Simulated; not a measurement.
Rows from a G0W0 calculation on Ge3N4 (I-43d) (G0W0 on PBEsol, plane waves, PAW; 4×4×4 mesh, 743 empty bands, screening to 160 eV), in eV. Spin-orbit coupling is left out.

```csv
row,k,band,start,Σx,Σc at the solution,Vxc
A,Γ,v1,9.844,-22.224,3.600,-17.916
B,Γ,c1,11.470,-13.269,-3.928,-17.866
C,Γ,c2,12.811,-11.084,-4.275,-16.034
D,"(0.000, 0.000, -0.500)",v1,9.876,-22.257,3.455,-18.119
E,Γ,v2,9.806,-22.183,3.302,-18.218
F,"(0.000, 0.000, -0.500)",c1,13.561,-12.075,-4.546,-17.402
```

Work out each quasiparticle level and how far it moved.

The quasiparticle equation reads E = start + Σx + Σc(E) − Vxc.

```csv
row,E (eV),shift (eV)
A,9.136,−0.708
B,12.139,+0.670
C,13.487,+0.675
D,9.193,−0.683
E,9.143,−0.663
F,14.342,+0.781
```

Limits: not at the basis limit; no spin-orbit coupling.

Measured cost: 87 s on 1 × NVIDIA H100 80GB HBM3 (shared by up to 6 runs) with 3 threads of AMD EPYC 7R13 (Zen 3), shared host (G0W0, PBEsol, Ge3N4, 14 atoms, k-mesh 4×4×4, cutoff 420 eV, 743 empty bands, screening cutoff 160 eV, contour deformation).

[Paths, hosts, dates, memory and timing lines, banners, echoed tables and standing remarks are left out of the program output.]

[Logs are printed without paths, hosts, clocks, repeated set-up lines and the standing remarks that a program may print on its own settings, such as how far it seeks lower states.]

[Runs of the session that timed out or met a known fault of the program may be left out.]

[Cells called generated may have been cut or substituted from an entry of the Crystallography Open Database or the Materials Project.]

[Hosts, paths, dates, database ids (printed as entryN), source tags and the programs' standing remarks are cut or masked in the printed files.]
